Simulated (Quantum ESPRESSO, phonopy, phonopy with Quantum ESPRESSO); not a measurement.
# CaF2 (Fm-3m): a volume series of phonon spectra, part 2 of 2

Which modes of CaF2 drive its thermal expansion?

What experiment has found for this phase:
- heat capacity C_P per formula unit 68.7 J/mol/K near room temperature (given in “High-Throughput Prediction of Finite-Temperature Properties using the Quasi-Harmonic Approximation”, 2016, arXiv:1603.06924)

Quantum ESPRESSO 7.5; DFT LDA, scalar-relativistic, plane waves, GBRV ultrasoft pseudopotentials.

So far. Step 13 (Ground state at this cell, V/V0 0.985): The run ends at a pressure of 1.58 GPa. Step 14 (Born charges and dielectric tensor): The Born charges sum to zero within 0.0087 e; the rest is removed before use. Acoustic frequencies in this log differ from zero by the error of the sum rule, which ph.x does not impose.

## Step 16: Phonons, V/V0 0.985

This step: DFT LDA, scalar-relativistic, plane waves, GBRV ultrasoft pseudopotentials (phonopy with Quantum ESPRESSO 4.10.0 / 7.5).

Elapsed: 1.9 min, on 8 threads of Arm Neoverse V2, shared host.

No mode is imaginary beyond numerical noise along the path. The highest zone-centre mode (no LO–TO term) moved by +2.5 % for a volume change of -1.5 %.

The time given is that of the 2 pw.x runs on displaced cells behind this step.

## Step 17: Self-consistent run, V/V0 1.03

This step: DFT LDA, scalar-relativistic, plane waves, GBRV ultrasoft pseudopotentials (Quantum ESPRESSO 7.5).

System of this step: CaF2. It takes space group Fm-3m (No. 225, cubic). The conventional cell has a = 5.379 Å, b = 5.379 Å, c = 5.379 Å, α = 90.00°, β = 90.00°, γ = 90.00°. Ca has 8 F at 2.33 Å nearest. F has 4 Ca at 2.33 Å nearest. Farther neighbours and most contacts between anions are not listed.

File scf.in:

```
&control
   calculation = 'scf'
   prefix = 'x'
   outdir = './tmp'
   pseudo_dir = './pseudo'
   tprnfor = .true.
   tstress = .true.
/
&system
   ibrav = 0
   nat = 3
   ntyp = 2
   ecutwfc = 45.0
   ecutrho = 270.0
   occupations = 'fixed'
   nbnd = 14
/
&electrons
   conv_thr = 1.0d-12
   mixing_beta = 0.7
   electron_maxstep = 100
/
ATOMIC_SPECIES
 Ca     40.0780  Ca.upf
 F      18.9984  F.upf
CELL_PARAMETERS angstrom
     0.000000000    2.689402012    2.689402012
     2.689402012    0.000000000    2.689402012
     2.689402012    2.689402012    0.000000000
ATOMIC_POSITIONS crystal
 Ca     0.000000000   0.000000000   0.000000000
 F      0.250000000   0.250000000   0.250000000
 F      0.750000000   0.750000000   0.750000000
K_POINTS automatic
 4 4 4 0 0 0
```

Command:

```console
> OMP_NUM_THREADS=1 mpirun -n 8 pw.x -nk 8 -in scf.in > scf.out
```

It took 1.4 s on 8 MPI ranks.

The run ends at a pressure of -2.81 GPa.

## Step 18: Born charges and dielectric tensor

File ph.in:

```
phonons
&inputph
   prefix = 'x'
   outdir = './tmp'
   fildyn = 'x.dyn'
   tr2_ph = 1.0d-18
   epsil = .true.
/
0.000000000 0.000000000 0.000000000
```

scf.in is that of step 17.

Command:

```console
> OMP_NUM_THREADS=1 mpirun -n 8 ph.x -nk 8 -in ph.in > ph.out
```

Elapsed: 17 s, on 8 MPI ranks.

The Born charges sum to zero within 0.0088 e; the rest is removed before use. Acoustic frequencies in this log differ from zero by the error of the sum rule, which ph.x does not impose.

## Step 19: Forces on a displaced cell

System of this step: CaF2. The structure is orthorhombic, space group Imm2 (No. 44). Conventional cell: a = 7.607 Å, b = 10.758 Å, c = 7.607 Å, α = 90.00°, β = 90.00°, γ = 90.00°. Nearest to Ca lie 8 F at 2.31 to 2.35 Å. Nearest to Ca lie 8 F at 2.33 Å. F has 4 Ca at 2.31 to 2.33 Å nearest. Farther neighbours and most contacts between anions are not listed.

File disp-00001.in:

```
&control
   calculation = 'scf'
   prefix = 'x'
   outdir = './tmp'
   pseudo_dir = './pseudo'
   tprnfor = .true.
   disk_io = 'none'
/
&system
   ibrav = 0
   nat = 24
   ntyp = 2
   ecutwfc = 45.0
   ecutrho = 270.0
   occupations = 'fixed'
   nbnd = 98
/
&electrons
   conv_thr = 1.0d-11
   mixing_beta = 0.7
   electron_maxstep = 100
/
ATOMIC_SPECIES
 Ca     40.0780  Ca.upf
 F      18.9984  F.upf
CELL_PARAMETERS angstrom
     0.000000000    5.378804025    5.378804025
     5.378804025    0.000000000    5.378804025
     5.378804025    5.378804025    0.000000000
ATOMIC_POSITIONS crystal
 Ca     0.002629234   0.000000000   0.000000000
 Ca     0.500000000   0.000000000   0.000000000
 Ca     0.000000000   0.500000000   0.000000000
 Ca     0.500000000   0.500000000   0.000000000
 Ca     0.000000000   0.000000000   0.500000000
 Ca     0.500000000   0.000000000   0.500000000
 Ca     0.000000000   0.500000000   0.500000000
 Ca     0.500000000   0.500000000   0.500000000
 F      0.125000000   0.125000000   0.125000000
 F      0.625000000   0.125000000   0.125000000
 F      0.125000000   0.625000000   0.125000000
 F      0.625000000   0.625000000   0.125000000
 F      0.125000000   0.125000000   0.625000000
 F      0.625000000   0.125000000   0.625000000
 F      0.125000000   0.625000000   0.625000000
 F      0.625000000   0.625000000   0.625000000
 F      0.375000000   0.375000000   0.375000000
 F      0.875000000   0.375000000   0.375000000
 F      0.375000000   0.875000000   0.375000000
 F      0.875000000   0.875000000   0.375000000
 F      0.375000000   0.375000000   0.875000000
 F      0.875000000   0.375000000   0.875000000
 F      0.375000000   0.875000000   0.875000000
 F      0.875000000   0.875000000   0.875000000
K_POINTS automatic
 3 3 3 0 0 0
```

Command:

```console
> OMP_NUM_THREADS=1 mpirun -n 4 pw.x -nk 4 -in disp-00001.in > disp-00001.out
```

Run time: 82 s. Hardware: 4 MPI ranks; 5.5 min of CPU time.

## Step 20: Lattice dynamics at this volume, V/V0 1.03

This step: DFT LDA, scalar-relativistic, plane waves, GBRV ultrasoft pseudopotentials (phonopy with Quantum ESPRESSO 4.10.0 / 7.5).

Run time: 2 min. Hardware: 8 threads; 14 min of CPU time.

No mode is imaginary beyond numerical noise along the path. The highest zone-centre mode (no LO–TO term) moved by -4.8 % for a volume change of +3.0 %.

The time given is that of the 2 pw.x runs on displaced cells behind this step.

## Step 21: Self-consistent run, V/V0 0.97

This step: DFT LDA, scalar-relativistic, plane waves, GBRV ultrasoft pseudopotentials (Quantum ESPRESSO 7.5).

System of this step: CaF2. It takes space group Fm-3m (No. 225, cubic). The conventional cell has a = 5.272 Å, b = 5.272 Å, c = 5.272 Å, α = 90.00°, β = 90.00°, γ = 90.00°. Ca has 8 F at 2.28 Å nearest. F has 4 Ca at 2.28 Å nearest. Farther neighbours and most contacts between anions are not listed.

Edit scf.in of step 18 so:

```diff
@@ -26,5 +26,5 @@
 CELL_PARAMETERS angstrom
-     0.000000000    2.689402012    2.689402012
-     2.689402012    0.000000000    2.689402012
-     2.689402012    2.689402012    0.000000000
+     0.000000000    2.636132459    2.636132459
+     2.636132459    0.000000000    2.636132459
+     2.636132459    2.636132459    0.000000000
 ATOMIC_POSITIONS crystal
```

Command:

```console
> OMP_NUM_THREADS=1 mpirun -n 8 pw.x -nk 8 -in scf.in > scf.out
```

Run time: 1.4 s. Hardware: 8 MPI ranks.

The run ends at a pressure of 3.31 GPa.

## Step 22: Born charges and dielectric tensor

ph.in is that of step 18.

scf.in is that of step 21.

Command:

```console
> OMP_NUM_THREADS=1 mpirun -n 8 ph.x -nk 8 -in ph.in > ph.out
```

Run time: 17 s. Hardware: 8 MPI ranks; 2.2 min of CPU time.

The Born charges sum to zero within 0.0087 e; the rest is removed before use. Acoustic frequencies in this log differ from zero by the error of the sum rule, which ph.x does not impose.

## Step 23: Forces on a displaced cell

System of this step: CaF2. It takes space group Imm2 (No. 44, orthorhombic). Conventional cell: a = 7.456 Å, b = 10.545 Å, c = 7.456 Å, α = 90.00°, β = 90.00°, γ = 90.00°. Nearest to Ca lie 8 F at 2.27 to 2.30 Å. Nearest to Ca lie 8 F at 2.28 Å. F has 4 Ca at 2.27 to 2.28 Å nearest. Farther neighbours and most contacts between anions are not listed.

Edit disp-00001.in of step 19 so:

```diff
@@ -26,7 +26,7 @@
 CELL_PARAMETERS angstrom
-     0.000000000    5.378804025    5.378804025
-     5.378804025    0.000000000    5.378804025
-     5.378804025    5.378804025    0.000000000
+     0.000000000    5.272264918    5.272264918
+     5.272264918    0.000000000    5.272264918
+     5.272264918    5.272264918    0.000000000
 ATOMIC_POSITIONS crystal
- Ca     0.002629234   0.000000000   0.000000000
+ Ca     0.002682364   0.000000000   0.000000000
  Ca     0.500000000   0.000000000   0.000000000
```

Command:

```console
> OMP_NUM_THREADS=1 mpirun -n 4 pw.x -nk 4 -in disp-00001.in > disp-00001.out
```

Wall time 80 s (4 MPI ranks); 5.4 min of CPU time.

## Step 24: Phonons, V/V0 0.97

This step: DFT LDA, scalar-relativistic, plane waves, GBRV ultrasoft pseudopotentials (phonopy with Quantum ESPRESSO 4.10.0 / 7.5).

Run time: 1.9 min. Hardware: 8 threads; 13 min of CPU time.

Phonopy, LO-TO term from ph.x's tensors. Phonon branches along the path, in cm⁻¹:

```tsv
point	branch 1	branch 2	branch 3	branch 4	branch 5	branch 6	branch 7	branch 8	branch 9
Γ	0	0	0	301	301	356	356	356	505
halfway	123	123	221	269	269	284	369	369	477
X	176	204	204	219	219	348	372	372	421
halfway	181	202	222	224	227	339	370	370	417
U	191	194	240	244	261	319	363	364	405
jump to K	191	194	240	244	261	319	363	364	405
halfway	133	136	217	266	315	324	338	363	449
Γ	0	0	0	301	301	356	356	356	505
halfway	108	108	187	302	302	344	344	344	463
L	148	148	299	311	311	326	326	361	365
halfway	175	201	236	265	315	320	324	378	387
W	197	207	223	265	265	323	323	392	394
halfway	185	213	215	224	246	331	358	377	412
X	176	204	204	219	219	348	372	372	421
```

No mode is imaginary beyond numerical noise along the path. The highest zone-centre mode (no LO–TO term) moved by +5.1 % for a volume change of -3.0 %.

The time given is that of the 2 pw.x runs on displaced cells behind this step.

## Step 25: Self-consistent run, V/V0 1.05

This step: DFT LDA, scalar-relativistic, plane waves, GBRV ultrasoft pseudopotentials (Quantum ESPRESSO 7.5).

System of this step: CaF2. It takes space group Fm-3m (No. 225, cubic). The conventional cell has a = 5.413 Å, b = 5.413 Å, c = 5.413 Å, α = 90.00°, β = 90.00°, γ = 90.00°. Ca has 8 F at 2.34 Å nearest. F has 4 Ca at 2.34 Å nearest. Farther neighbours and most contacts between anions are not listed.

Edit scf.in of step 22 so:

```diff
@@ -26,5 +26,5 @@
 CELL_PARAMETERS angstrom
-     0.000000000    2.636132459    2.636132459
-     2.636132459    0.000000000    2.636132459
-     2.636132459    2.636132459    0.000000000
+     0.000000000    2.706697678    2.706697678
+     2.706697678    0.000000000    2.706697678
+     2.706697678    2.706697678    0.000000000
 ATOMIC_POSITIONS crystal
```

Command:

```console
> OMP_NUM_THREADS=1 mpirun -n 8 pw.x -nk 8 -in scf.in > scf.out
```

Wall time 1.4 s (8 MPI ranks); 11 s of CPU time.

The run ends at a pressure of -4.44 GPa.

## Step 26: Zone-centre response

ph.in is that of step 22.

scf.in is that of step 25.

Command:

```console
> OMP_NUM_THREADS=1 mpirun -n 8 ph.x -nk 8 -in ph.in > ph.out
```

It took 18 s on 8 MPI ranks; 2.3 min of CPU time.

ε∞:

```
2.33 0.00 0.00
0.00 2.33 0.00
0.00 0.00 2.33
```

The Born charges sum to zero within 0.0088 e; the rest is removed before use. Acoustic frequencies in this log differ from zero by the error of the sum rule, which ph.x does not impose.

## Step 27: Forces on a displaced cell

System of this step: CaF2. It takes space group Imm2 (No. 44, orthorhombic). The conventional cell has a = 7.656 Å, b = 10.827 Å, c = 7.656 Å, α = 90.00°, β = 90.00°, γ = 90.00°. Ca has 8 F at 2.33 to 2.36 Å nearest. Nearest to Ca lie 8 F at 2.34 Å. Nearest to F lie 4 Ca at 2.33 to 2.34 Å. Farther neighbours and most contacts between anions are not listed.

Edit disp-00001.in of step 23 so:

```diff
@@ -26,7 +26,7 @@
 CELL_PARAMETERS angstrom
-     0.000000000    5.272264918    5.272264918
-     5.272264918    0.000000000    5.272264918
-     5.272264918    5.272264918    0.000000000
+     0.000000000    5.413395355    5.413395355
+     5.413395355    0.000000000    5.413395355
+     5.413395355    5.413395355    0.000000000
 ATOMIC_POSITIONS crystal
- Ca     0.002682364   0.000000000   0.000000000
+ Ca     0.002612434   0.000000000   0.000000000
  Ca     0.500000000   0.000000000   0.000000000
```

Command:

```console
> OMP_NUM_THREADS=1 mpirun -n 4 pw.x -nk 4 -in disp-00001.in > disp-00001.out
```

Wall time 86 s (4 MPI ranks); 5.7 min of CPU time.

## Step 28: Phonons, V/V0 1.05

This step: DFT LDA, scalar-relativistic, plane waves, GBRV ultrasoft pseudopotentials (phonopy with Quantum ESPRESSO 4.10.0 / 7.5).

Elapsed: 2 min, on 8 threads; 14 min of CPU time.

No mode is imaginary beyond numerical noise along the path. The highest zone-centre mode (no LO–TO term) moved by -7.8 % for a volume change of +5.0 %.

The time given is that of the 2 pw.x runs on displaced cells behind this step.

## Step 29: Mode Grüneisen parameters

This step: DFT LDA, scalar-relativistic, plane waves, GBRV ultrasoft pseudopotentials (phonopy 4.10.0).

This step gave:

```yaml
share_of_modes_with_a_negative_grueneisen_parameter: 0
```

Mean Grüneisen, by row:

```tsv
T (K)	heat-capacity-weighted mean	root mean square
50	1.448	1.586
100	1.685	1.79
200	1.731	1.816
300	1.734	1.814
500	1.733	1.812
800	1.733	1.811
```

The mean mode Grueneisen parameter by wavenumber:

```tsv
wavenumber (cm⁻¹)	mean mode Grueneisen parameter
8	-
24	0.773
57	1.11
73	1.17
105	0.995
122	1.13
138	1.03
170	1.53
186	1.9
202	1.91
235	1.96
251	1.94
284	2.06
300	2.01
316	1.97
348	1.7
364	1.49
381	1.36
413	1.22
429	1.18
462	1.16
478	1.16
```

Volume series, by row:

```tsv
V/V0	V (Å³/atom)	pressure (GPa)	E - E0 (meV/atom)	gap (eV)	zero-point energy (meV/atom)	lowest on the path (cm⁻¹)	highest at Gamma without the LO-TO term (cm⁻¹)
0.97	12.21	3.306	3.939	7.546	52.9	0	356.4
0.985	12.4	1.58	0.978	7.45	51.55	0	347.7
1	12.59	-0.009	0	7.356	50.22	0	339.2
1.015	12.78	-1.471	0.849	7.264	48.93	0	331
1.03	12.97	-2.815	3.312	7.175	47.65	0	323
1.05	13.22	-4.442	8.943	7.06	46	0	312.7
```

Optical frequency at Gamma without the LO-TO term against V/V0:

```tsv
V/V0	mode 4 (cm⁻¹)	mode 7 (cm⁻¹)
0.9700	301	356
0.9850	290	348
1.0000	279	339
1.0150	268	331
1.0300	258	323
1.0500	244	313
```

Grüneisen at points, by row:

```tsv
point	branch	frequency (cm⁻¹)	mode Grüneisen parameter
Γ	4	278.9	2.57
Γ	6	339.2	1.64
Γ	9	487.6	1.15
X	1	159.6	3.51
X	2	198.2	1.07
X	4	202.1	2.71
X	6	334.8	1.23
X	7	350.7	1.96
X	9	405.3	1.28
U	1	174.4	3.12
U	2	189.1	0.96
U	3	223.6	2.38
U	4	230.8	1.9
U	5	250.7	1.45
U	6	303.3	1.6
U	7	340.9	2.07
U	8	345.9	1.61
U	9	388.7	1.37
K	1	174.4	3.12
K	2	189.1	0.96
K	3	223.6	2.38
K	4	230.8	1.9
K	5	250.7	1.45
K	6	303.3	1.6
K	7	340.9	2.07
K	8	345.9	1.61
K	9	388.7	1.37
L	1	146.3	0.49
L	3	276.2	2.71
L	4	294.1	1.82
L	6	302.5	2.47
L	8	349.7	1.4
L	9	354.5	0.6
W	1	179.8	3.1
W	2	191	2.8
W	3	213.8	1.5
W	4	259.3	0.69
W	6	300.2	2.44
W	8	374.2	1.65
W	9	376.2	1.37
```

## Step 30: Free-energy fit

Numbers from this step:

| Quantity | Value |
| --- | --- |
| volume expansion coefficient at 300 K | 56.27 1e-6/K |
| isothermal bulk modulus at 300 K | 90.71 GPa |
| C_P at 300 K | 22.43 J/mol-atom/K |
| Grüneisen parameter at 300 K | 1.816 |

The energy (each curve on its own zero) by volume; values in meV/atom:

```tsv
volume (Å³/atom)	static	F at 0 K	F at 300 K	F at 900 K
12.213	3.94	7.3	9.85	19.6
12.402	0.98	2.98	4.59	10.7
12.590	0	0.68	1.31	3.58
12.779	0.85	0.23	-0.15	-1.76
12.968	3.31	1.42	-0.04	-5.61
13.220	8.94	5.4	2.46	-8.48
```

Phonopy-qha, vinet fit of F(V) at each temperature; no electronic free energy. Qha vinet, by row:

```tsv
T (K)	fitted volume (Å³/atom)	alpha_V (1e-6/K)	B_T (GPa)	C_P (J/mol-atom/K)	Grueneisen
75	12.74	12.73	97.56	5.442	1.725
100	12.74	21.74	97.09	9.229	1.744
125	12.75	29.86	96.48	12.54	1.766
150	12.76	36.45	95.77	15.18	1.78
175	12.78	41.67	94.99	17.22	1.789
200	12.79	45.81	94.18	18.8	1.796
225	12.8	49.15	93.34	20.03	1.802
250	12.82	51.91	92.48	21	1.807
275	12.84	54.25	91.6	21.79	1.812
300	12.86	56.27	90.71	22.43	1.816
325	12.87	58.07	89.8	22.97	1.821
350	12.89	59.7	88.89	23.43	1.827
375	12.91	61.2	87.97	23.82	1.832
400	12.93	62.61	87.04	24.17	1.837
425	12.95	63.95	86.11	24.48	1.843
450	12.97	65.24	85.16	24.77	1.848
475	13	66.49	84.22	25.03	1.854
500	13.02	67.73	83.26	25.27	1.86
525	13.04	68.95	82.3	25.5	1.866
550	13.06	70.16	81.34	25.71	1.872
575	13.09	71.38	80.36	25.92	1.879
```

Table of volume expansion coefficient, phonopy-qha, Vinet by temperature:

```tsv
temperature (K)	volume expansion coefficient, phonopy-qha, Vinet (1e-6/K)
75	12.7
100	21.7
125	29.9
150	36.5
175	41.7
200	45.8
225	49.1
250	51.9
275	54.2
300	56.3
325	58.1
350	59.7
375	61.2
400	62.6
425	64.0
450	65.2
475	66.5
500	67.7
525	69.0
550	70.2
575	71.4
```

The fit gives a volume expansion of 56.3 × 10⁻⁶/K at 300 K.

## Step 31: Results

```
volume expansion coefficient at 300 K  : 56.27 1e-6/K
isothermal bulk modulus at 300 K       : 90.71 GPa
C_P at 300 K                           : 22.43 J/mol-atom/K
Grüneisen parameter at 300 K           : 1.816
mean mode Grüneisen parameter at 300 K : 1.73
```

Near room temperature CaF2 expands by 56.3 × 10⁻⁶/K in volume by LDA, with C_P = 22.4 J/(mol K) per mole of atoms and B_T = 90.7 GPa. The q-mesh is coarse, and the expansion can converge slowly with it. The table stops at 575 K because beyond it the fitted volume comes within 1 % of the largest computed cell, where the fit loses its support. C_P at room temperature is 90 % of the classical 3R an atom, so the stiffest modes are still partly frozen out. A measured heat capacity per formula unit near room temperature is 68.7 J/mol/K (arXiv:1603.06924); the calculated 67.3 J/mol/K differs by -2 %. The heat-capacity-weighted Grüneisen parameter goes from 1.45 at 50 K to 1.73 at 800 K. Weighting γ by the density of states and each mode's heat capacity at 300 K, modes below 160 cm⁻¹ give about 7 % of the sum of γC that drives the expansion, those up to 330 cm⁻¹ 72 % and the rest 22 %. Among the labelled points γ is largest for branch 1 at X (160 cm⁻¹, 3.5) and smallest for branch 1 at L (146 cm⁻¹, 0.49). The supercell is small: only its own wavevectors are exact, and branches between them are interpolated and can be misplaced.

[Logs are printed without paths, hosts, clocks, repeated set-up lines and the standing remarks that a program may print on its own settings, such as how far it seeks lower states.]

[Hosts, paths, dates, database ids (printed as entryN), source tags and the programs' standing remarks are cut or masked in the printed files.]

[A step with changed settings may run another functional than the one named; its input shows which.]

[Of the runs on displaced cells, only some may be shown.]
